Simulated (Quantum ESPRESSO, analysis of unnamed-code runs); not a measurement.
# Cost and accuracy of the relaxation energy of charge 0 of V_H in MgH₂ (P4_2/mnm) (Quantum ESPRESSO)

Aim: to see which settings move the relaxation energy of charge 0 of V_H in MgH₂ (P4_2/mnm) at charge +1/0, by how much and at what price.

Plane-wave DFT in Quantum ESPRESSO 7.5 at the zone centre of each supercell, on GBRV ultrasoft potentials unless a row says otherwise, each set-up with its own host cell. Two charge states are relaxed and solved on the line between their minima. Times come from shared hosts of several kinds and count the points of the line alone, without the relaxations, which can cost more. These are calculated values, not measurements.

The structures are local minima reached from one kind of start; other sites or distortions can lie lower, and none is compared here.

## 1. Size of the cell

Images of the defect overlap, and the zone centre samples the host's bands coarsely; both fade as cells grow, though unevenly, since the sampling depends on the cell's shape. All at PBEsol, 45 Ry.

```
host atoms (repeat)  ΔQ (amu½ Å)  relaxation, +1 (eV)  relaxation, 0 (eV)     wall time × threads  note
         24 (6.0 Å)         2.07                0.548               0.508      62 s × 4, 8 points      
         72 (8.9 Å)         2.55                0.699               0.608  7.6 min × 4, 10 points      
        96 (10.8 Å)         2.56                0.706               0.608   13 min × 4, 10 points      
       144 (10.8 Å)         2.91                0.784               0.669    32 min × 4, 8 points
```

Over cells of 24 to 144 atoms the relaxation energy of charge 0 lies between 0.508 and 0.669 eV, ends at 0.669 and is still moving by 0.061 eV between the last two steps.

## 2. Plane-wave cutoff

Host cell and all else are run anew at each cutoff; differences of energies settle sooner than total energies. 72 host atoms, PBEsol.

```
cutoff (Ry), host volume an atom (Å³)  ΔQ (amu½ Å)  relaxation, +1 (eV)  relaxation, 0 (eV)     wall time × threads  note
                            25 (8.25)         2.74                0.767               0.744   2.2 min × 4, 8 points      
                            31 (9.52)         2.55                0.709               0.636  3.2 min × 4, 10 points      
                           38 (10.03)         2.55                0.699               0.608  5.9 min × 4, 10 points      
                           45 (10.03)         2.55                0.699               0.608  7.6 min × 4, 10 points      
                           58 (10.04)         2.55                0.699               0.607   11 min × 4, 10 points
```

Against the cutoff it is within about 0.02 eV of the last value from 38 Ry on. The lowest cutoff compared, 25 Ry, is off by 0.137 eV. Its host cell is 18 % smaller than at the highest, so the spread mixes the basis error with a changed crystal.

## 3. Functional

Each functional has its own host cell and relaxed structures. 72 host atoms.

```
functional  ΔQ (amu½ Å)  relaxation, +1 (eV)  relaxation, 0 (eV)     wall time × threads  note
       LDA         2.51                0.688               0.581  6.2 min × 4, 10 points      
    PBEsol         2.55                0.699               0.608  7.6 min × 4, 10 points      
       PBE         2.53                0.746               0.645     6 min × 4, 8 points
```

The functionals span 0.064 eV, from LDA (0.581) to PBE (0.645).

## 4. Potentials

Other sets of potentials, each at the cutoff given and in its own relaxed host cell, with the same functional and 72 host atoms.

```
potentials (cutoff in Ry; host volume an atom, Å³)  ΔQ (amu½ Å)  relaxation, +1 (eV)  relaxation, 0 (eV)     wall time × threads  note
   PseudoDojo 0.4.1 SR PBEsol standard (84; 10.05)         2.55                0.692               0.609   11 min × 4, 10 points      
                              GBRV 1.5 (45; 10.03)         2.55                0.699               0.608  7.6 min × 4, 10 points
```

In the relaxation energy of charge 0 the rows differ by 0.001 eV. The cutoffs of the other sets were not varied, so one may be too low; that error, in the host cell too, is part of the difference.

## 5. What came out

| Item | Value |
| --- | --- |
| relaxation energy of charge 0, largest cell compared (144 atoms, PBEsol) | 0.669 eV |
| spread over the cutoffs | 0.137 eV |
| spread over these functionals | 0.064 eV |
| spread over the potentials at these cutoffs | 0.001 eV |

**Reading.** Among the rows shown, the relaxation energy of charge 0 spans, largest first: the cell (size and shape) (0.161 eV), the cutoff (0.137 eV), the local or semilocal functional (0.064 eV) and the potentials with their cutoffs (0.001 eV). Each range rests on a few rows, one of which can set it, so near ranges are not ranked by this. Relaxation energies come from uncorrected cell energies, and each relaxation had one start from small random displacements, which can miss a deeper distorted minimum. Where a charge stands at the other's structure its level can lie close to the next one and leak into it, which shifts the energy of that end. The curve of charge 0 departs from a parabola by up to 75 meV in these rows, a sign of such leaking or of anharmonic motion, so its relaxation energy is not that of one harmonic state. 1 more set-up of this series ran and is not shown (cell of 48 atoms): failed, did not pass the tests of state used here, repeated a row, stood alone in its kind, or finished and is held back. With them the ranges can be wider and the order can change.

Wall times in the study that this comes from, which may hold more runs than are used here (Quantum ESPRESSO's pw.x), on shared hosts:

| run | level | formula | atoms | charge | k-mesh | cutoff | hardware | runs | wall time |
| --- | --- | --- | --- | --- | --- | --- | --- | --- | --- |
| cell relaxation | PBEsol | MgH2 | 6 | 0 | 5×5×7 | 340.1 eV to 1142.9 eV | 4 MPI ranks of Arm Neoverse V1 | 6 | 11 to 37 s each |
| relaxation of atoms | PBEsol | Mg24H47; Mg8H15 | 23 to 71 | +1 | – | 340.1 eV to 1142.9 eV | 4 MPI ranks of Arm Neoverse V1 | 6 | 70 s to 12 min each |
| relaxation of atoms | PBEsol, spin-polarised | Mg24H47; Mg8H15 | 23 to 71 | 0 | – | 340.1 eV to 1142.9 eV | 4 MPI ranks of Arm Neoverse V1 | 6 | 3.8 to 14 min each |
| SCF | PBEsol | Mg24H47; Mg8H15 | 23 to 71 | +1 | – | 340.1 eV to 1142.9 eV | 4 MPI ranks of Arm Neoverse V1 | 28 | 4.8 to 54 s each |
| SCF | PBEsol, spin-polarised | Mg24H47; Mg8H15 | 23 to 71 | 0 | – | 340.1 eV to 1142.9 eV | 4 MPI ranks of Arm Neoverse V1 | 28 | 8.4 to 97 s each |
| cell relaxation | PBE | MgH2 | 6 | 0 | 5×5×7 | 612.3 eV | 4 MPI ranks of Arm Neoverse V1 | 1 | 31 s |
| relaxation of atoms | PBE | Mg24H47 | 71 | +1 | – | 612.3 eV | 4 MPI ranks of Arm Neoverse V1 | 1 | 6.8 min |
| relaxation of atoms | PBE, spin-polarised | Mg24H47 | 71 | 0 | – | 612.3 eV | 4 MPI ranks of Arm Neoverse V1 | 1 | 9.4 min |
| SCF | PBE | Mg24H47 | 71 | +1 | – | 612.3 eV | 4 MPI ranks of Arm Neoverse V1 | 4 | 24 to 36 s each |
| SCF | PBE, spin-polarised | Mg24H47 | 71 | 0 | – | 612.3 eV | 4 MPI ranks of Arm Neoverse V1 | 4 | 53 to 67 s each |
| cell relaxation | PBEsol | MgH2 | 6 | 0 | 5×5×7 | 421.8 eV to 612.3 eV | 4 MPI ranks of Arm Neoverse V2 | 3 | 11 to 21 s each |
| relaxation of atoms | PBEsol | Mg48H95; Mg24H47; Mg32H63 | 71 to 143 | +1 | – | 421.8 eV to 612.3 eV | 4 MPI ranks of Arm Neoverse V2 | 3 | 3.5 to 38 min each |
| relaxation of atoms | PBEsol, spin-polarised | Mg48H95; Mg24H47; Mg32H63 | 71 to 143 | 0 | – | 421.8 eV to 612.3 eV | 4 MPI ranks of Arm Neoverse V2 | 3 | 3.8 to 49 min each |
| SCF | PBEsol | Mg48H95; Mg24H47; Mg32H63 | 71 to 143 | +1 | – | 421.8 eV to 612.3 eV | 4 MPI ranks of Arm Neoverse V2 | 14 | 10 s to 3.8 min each |
| SCF | PBEsol, spin-polarised | Mg48H95; Mg24H47; Mg32H63 | 71 to 143 | 0 | – | 421.8 eV to 612.3 eV | 4 MPI ranks of Arm Neoverse V2 | 14 | 23 s to 6.4 min each |
| cell relaxation | LDA | MgH2 | 6 | 0 | 5×5×7 | 612.3 eV | 4 MPI ranks of Arm Neoverse V1 | 1 | 30 s |
| relaxation of atoms | LDA | Mg24H47 | 71 | +1 | – | 612.3 eV | 4 MPI ranks of Arm Neoverse V1 | 1 | 6.9 min |
| relaxation of atoms | LDA, spin-polarised | Mg24H47 | 71 | 0 | – | 612.3 eV | 4 MPI ranks of Arm Neoverse V1 | 1 | 7.5 min |
| SCF | LDA | Mg24H47 | 71 | +1 | – | 612.3 eV | 4 MPI ranks of Arm Neoverse V1 | 5 | 21 to 32 s each |
| SCF | LDA, spin-polarised | Mg24H47 | 71 | 0 | – | 612.3 eV | 4 MPI ranks of Arm Neoverse V1 | 5 | 43 to 54 s each |

[Logs are printed without paths, hosts, clocks, repeated set-up lines and the standing remarks that a program may print on its own settings, such as how far it seeks lower states.]

[Hosts, paths, dates, database ids (printed as entryN), source tags and the programs' standing remarks are cut or masked in the printed files.]
